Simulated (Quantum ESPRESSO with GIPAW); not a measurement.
# MgO (Periclase): from the crystal structure to its NMR spectrum

Aim: the magnetic shielding of every site in MgO (Periclase).

Program: Quantum ESPRESSO with GIPAW 8.0dev (patched build). Level of theory: DFT, PBEsol, plane-wave PAW (pslibrary 1.0.0 recipes), scalar-relativistic, GIPAW; a patched development version of the program. Results are calculated unless marked as measured.

The database entry behind the starting cell differs from later determinations by our own check (about 0.1 % long), so it need not match the best structure at ambient conditions.

### Step 1. The structure

Symmetry: Fm-3m, No. 225, cubic system. Conventional cell: a = 4.217 Å, b = 4.217 Å, c = 4.217 Å, α = 90.00°, β = 90.00°, γ = 90.00°. Nearest to Mg lie 6 O at 2.11 Å. Nearest to O lie 6 Mg at 2.11 Å. Farther neighbours and most contacts between anions are not listed.

The cell is an entry of the Crystallography Open Database; it need not be the form that is stable at ambient conditions.

### Step 2. Ground state

GIPAW is a response on top of the ground state, so the wavefunctions come first. Their errors pass straight into the induced current, hence the tight threshold. No empty states are asked for: the response is solved without them. The mesh has a spacing of 0.33 Å⁻¹ at most. The PAW files were made with ld1.x from the pslibrary 1.0.0 recipes, with GIPAW reconstruction switched on.

The input, scf.in:

```
&control
  calculation = 'scf'
  prefix = 'x'
  outdir = './tmp/'
  pseudo_dir = './'
/
&system
  ibrav = 0
  nat = 2
  ntyp = 2
  ecutwfc = 65
  ecutrho = 390
  nbnd = 8
/
&electrons
  conv_thr = 1.0d-10
  mixing_beta = 0.7
  electron_maxstep = 100
/
ATOMIC_SPECIES
  Mg 24.305 Mg.pbesol-spnl-kjpaw_psl.1.0.0-gipaw.UPF
  O 15.999 O.pbesol-n-kjpaw_psl.1.0.0-gipaw.UPF
CELL_PARAMETERS angstrom
  0.00000000 2.10850000 2.10850000
  2.10850000 0.00000000 2.10850000
  2.10850000 2.10850000 0.00000000
ATOMIC_POSITIONS crystal
  Mg 0.00000000 0.00000000 0.00000000
  O 0.50000000 0.50000000 0.50000000
K_POINTS automatic
  8 8 8 0 0 0
```

The run is started by

```console
$ mpirun -np 4 pw.x -nk 4 -in scf.in > scf.out
```

Output:

```text
using ibrav=0 with symmetry is DISCOURAGED, use correct ibrav instead

     bravais-lattice index     =            0
     lattice parameter (alat)  =       5.6349  a.u.
     unit-cell volume          =     126.5166 (a.u.)^3
     number of atoms/cell      =            2
     number of atomic types    =            2
     number of electrons       =        16.00
     number of Kohn-Sham states=            8
     kinetic-energy cutoff     =      65.0000  Ry
     charge density cutoff     =     390.0000  Ry
     scf convergence threshold =      1.0E-10
     mixing beta               =       0.7000
     number of iterations used =            8  plain     mixing
     Exchange-correlation= SLA-PW-PSX-PSC
                           (   1   4  10   8   0   0   0)
[...]
Mg               10.00    24.30500     Mg( 1.00)
     O                 6.00    15.99900     O ( 1.00)

     48 Sym. Ops., with inversion, found
[...]
number of k points=    29
[...]
Dense  grid:    16457 G-vectors     FFT dimensions: (  36,  36,  36)

     Smooth grid:     8873 G-vectors     FFT dimensions: (  30,  30,  30)

     Check: negative core charge=   -0.000025

     Initial potential from superposition of free atoms

     starting charge      15.9991, renormalised to      16.0000
     Starting wfcs are    9 randomized atomic wfcs

     Self-consistent Calculation

     iteration #  1     ecut=    65.00 Ry     beta= 0.70
     Davidson diagonalization with overlap
     ethr =  1.00E-02,  avg # of iterations =  1.4

     total energy              =    -181.55329298 Ry
     estimated scf accuracy    <       0.57738327 Ry

     iteration #  2     ecut=    65.00 Ry     beta= 0.70
     Davidson diagonalization with overlap
     ethr =  3.61E-03,  avg # of iterations =  4.4

     total energy              =    -181.82885943 Ry
     estimated scf accuracy    <       0.77002735 Ry

     iteration #  3     ecut=    65.00 Ry     beta= 0.70
     Davidson diagonalization with overlap
     ethr =  3.61E-03,  avg # of iterations =  2.0

     total energy              =    -181.76301428 Ry
     estimated scf accuracy    <       0.16844282 Ry

[...]
total energy              =    -181.94336402 Ry
[...]
iteration # 34     ecut=    65.00 Ry     beta= 0.70
     Davidson diagonalization with overlap
     ethr =  8.93E-12,  avg # of iterations =  1.2

     total energy              =    -181.94336401 Ry
     estimated scf accuracy    <          3.6E-09 Ry

     iteration # 35     ecut=    65.00 Ry     beta= 0.70
     Davidson diagonalization with overlap
     ethr =  8.93E-12,  avg # of iterations =  4.2

     End of self-consistent calculation
     [one-electron energies left out]

!    total energy              =    -181.94336402 Ry
     total all-electron energy =      -550.090056 Ry
     estimated scf accuracy    <          8.8E-13 Ry

     The total energy is the sum of the following terms:
     one-electron contribution =     -88.12091684 Ry
     hartree contribution      =      49.25490452 Ry
     xc contribution           =     -24.89632414 Ry
     ewald contribution        =     -94.65573450 Ry
     one-center paw contrib.   =     -23.52529305 Ry

     convergence has been achieved in  35 iterations
[...]
JOB DONE.
```

Run time: 6.5 s. Hardware: 4 MPI ranks of Arm Neoverse V2, shared host; peak memory 0.2 GiB.

It converged in 35 cycles to an estimated accuracy of 9e-13 Ry, on 29 irreducible k-points.

### Step 3. GIPAW: job nmr

A uniform field breaks periodicity, so gipaw.x applies it as a wave of small q and takes the limit. It solves for the first-order states, builds the induced current and gets the field at each nucleus by Biot–Savart; the PAW spheres add what the smooth waves miss near the nuclei. pawproj makes the reconstruction use the PAW data sets' own projectors.

The input, nmr.in:

```
&inputgipaw
  job = 'nmr'
  prefix = 'x'
  tmp_dir = './tmp/'
  restart_mode = 'from_scratch'
  verbosity = 'low'
  q_gipaw = 0.01
  spline_ps = .true.
  conv_threshold = 1.0d-11
  use_nmr_macroscopic_shape = .false.
  pawproj(1) = .true.
  pawproj(2) = .true.
/
```

The run is started by

```console
$ mpirun -np 4 gipaw.x -in nmr.in > nmr.out
```

Output:

```text
[banner, memory and clock lines left out]
[a note of our patched build left out]

     Parallelizing q-star over 1 images

     IMPORTANT: XC functional enforced from input :
     Exchange-correlation= PBESOL
                           (   1   4  10   8   0   0   0)
     Any further DFT definition will be discarded
     Please, verify this is what you really want

     Check: negative core charge=   -0.000025
[...]
alpha_pv=    143.7896 eV

     spline_ps is .false., expect some extrapolation errors

     q-space interpolation up to    78.00 Rydberg

     GIPAW job: nmr
     NMR macroscopic correction: no
[...]
Computing the magnetic susceptibility     isolve=0    ethr=  0.1000E-10
     Starting from scratch
     k-point #    1 of    29      pool #  1    cpu time:       0.4
[...]
End of magnetic susceptibility calculation

     f-sum rule (1st term):
           -11.8442          0.0000          0.0000
             0.0000        -11.8442          0.0000
             0.0000          0.0000        -11.8442

     f-sum rule (2nd term):
            -0.3016          0.0000          0.0000
             0.0000         -0.3016          0.0000
             0.0000          0.0000         -0.3016

     f-sum rule (should be   -12.1450):
           -12.1458          0.0000          0.0000
             0.0000        -12.1458          0.0000
             0.0000          0.0000        -12.1458

[... susceptibilities left out ...]
     Contributions to the NMR chemical shifts: -------------------------------

     Macroscopic shape contribution in ppm:                    0.00
             0.0000          0.0000          0.0000
             0.0000          0.0000          0.0000
             0.0000          0.0000          0.0000

     Core contribution in ppm:

     Atom  1  Mg  pos: (  0.000000  0.000000  0.000000)  core sigma:         412.20
     Atom  2  O   pos: (  0.707107  0.707107  0.707107)  core sigma:         270.50

     Bare contribution in ppm:

     Atom  1  Mg  pos: (  0.000000  0.000000  0.000000)  bare sigma:          91.28
[...]
Atom  2  O   pos: (  0.707107  0.707107  0.707107)  bare sigma:          48.06
[...]
Diamagnetic contribution in ppm:

     Atom  1  Mg  pos: (  0.000000  0.000000  0.000000)  dia sigma:         168.24
[...]
Atom  2  O   pos: (  0.707107  0.707107  0.707107)  dia sigma:          17.76
[...]
Paramagnetic contribution in ppm:

     Atom  1  Mg  pos: (  0.000000  0.000000  0.000000)  para sigma:         220.14
[...]
Atom  2  O   pos: (  0.707107  0.707107  0.707107)  para sigma:          56.89
[...]
Paramagnetic US occ-occ contribution in ppm:

     Atom  1  Mg  pos: (  0.000000  0.000000  0.000000)  para_oo sigma:          -1.10
[...]
Atom  2  O   pos: (  0.707107  0.707107  0.707107)  para_oo sigma:          -2.20
[...]
Paramagnetic US L_R Q_R contribution in ppm:

     Atom  1  Mg  pos: (  0.000000  0.000000  0.000000)  para_lq sigma:        -364.95
[...]
Atom  2  O   pos: (  0.707107  0.707107  0.707107)  para_lq sigma:        -211.11
[...]
Total NMR chemical shifts in ppm: ---------------------------------------
     (adopting the Simpson convention for anisotropy and asymmetry)-----------

     Atom  1  Mg  pos: (  0.000000  0.000000  0.000000)  Total sigma:         525.83
           525.8250         -0.0000         -0.0000
             0.0000        525.8250         -0.0000
            -0.0000         -0.0000        525.8250

     Mg      1    anisotropy:      0.00    eta:    0.0000
[...]
Atom  2  O   pos: (  0.707107  0.707107  0.707107)  Total sigma:         179.90
           179.9047         -0.0000         -0.0000
            -0.0000        179.9047         -0.0000
            -0.0000         -0.0000        179.9047

     O       2    anisotropy:      0.00    eta:    0.0000
[...]
```

It took 34 s on 4 MPI ranks; peak memory 0.19 GiB; 2.3 min of CPU time.

The f-sum rule is met to 8.0e-4 of 12.1 (0.007 %). Converged shieldings require that this miss be small, but a small miss does not prove them.

From the symmetric part of each tensor, with principal values σ11 ≤ σ22 ≤ σ33: σ_iso is their mean, the span is σ33 − σ11 and the skew 3(σ_iso − σ22)/span. (gipaw.x prints an anisotropy in another convention.)

| site | atom no. | atoms in cell | σ_iso (ppm) | span (ppm) | skew |
| --- | --- | --- | --- | --- | --- |
| Mg | 1 | 1 | 525.8 | 0.0 | - |
| O | 2 | 1 | 179.9 | 0.0 | - |

The macroscopic shape term is switched off. For a spherical sample the valence susceptibility of this run would add about 12 ppm to every site, a rough estimate, since the susceptibility converges slowly and lacks part of the PAW terms. Differences within the crystal don't depend on it, but shieldings of different compounds can't be compared to better than a few ppm without it.

Mg and O sit on cubic site symmetry, where the tensor must be isotropic.

How the isotropic values are made up (ppm). The core part is that of the free atom's core; bare is the current of the smooth valence states; the last two are what the PAW spheres add to the diamagnetic and the paramagnetic current:

| site | core | bare | reconstruction, dia | reconstruction, para |
| --- | --- | --- | --- | --- |
| Mg | 412.2 | 91.3 | 168.2 | -145.9 |
| O | 270.5 | 48.1 | 17.8 | -156.4 |

### Step 4. Sites, surroundings and shifts

A shielding is counted from the bare nucleus and a shift from a reference compound, with the opposite sign. A fitted line does better than one reference, as its slope takes up part of the functional's error.

Reference lines, from the same functional and files: 17O: δ = (256.2 − σ) / 1.079, zero at liquid water, fitted to 4 measured values, from Al2O3, Li2H2SO5 and SiO2, with a scatter of 4.3 ppm r.m.s. (this compound left out) (BaO, BaTiO3, CaO and SrO fall off this line, as semilocal functionals put their cations' empty d or f shells too low, and are left out), with σ taken with the shape term of a sphere (11.8 ppm here). Kinds of site that fitted badly were split off after the misses were seen, so the scatter is that of the points kept.

Covalently bonded atoms count as neighbours within 1.18 times the sum of their radii. Otherwise a cation's neighbours lie within 1.2 times its shortest bond (1.3 for large cations, each anion's radius taken off where they differ), and an anion's are the cations that count it.

| site | atom no. | atoms in cell | surroundings | bonds (Å) | δ_iso (ppm) |
| --- | --- | --- | --- | --- | --- |
| Mg | 1 | 1 | MgO6 | 2.108 | - |
| O | 2 | 1 | bound to Mg6 | 2.108 | 59.8 |

### Step 5. Results

- 17O shift: 59.8 ppm
- 25Mg shielding without shape term: 525.8 ppm

In words: 17O has one site (bound to Mg6), with isotropic shift 59.8 ppm. No sound run at another cutoff or mesh is at hand, so convergence rests on the f-sum rule and on experience with these files. This build of gipaw.x prints that it is not audited and that its numbers are no references by themselves. It also reports spline_ps as false although the input sets it; why was not traced. pw.x warned of eigenvalues not converged in some cycles of 1 ground-state run, which then met the threshold.

[Banner, clock, file and message-heading lines were taken out of the pw.x and gipaw.x logs.]

[Logs are printed without paths, hosts, clocks, repeated set-up lines and the standing remarks that a program may print on its own settings, such as how far it seeks lower states.]

[Hosts, paths, dates, database ids (printed as entryN), source tags and the programs' standing remarks are cut or masked in the printed files.]

[Where no reference line passes its bar on scatter, no shift is given, so a measured shift of this compound may stand uncompared.]
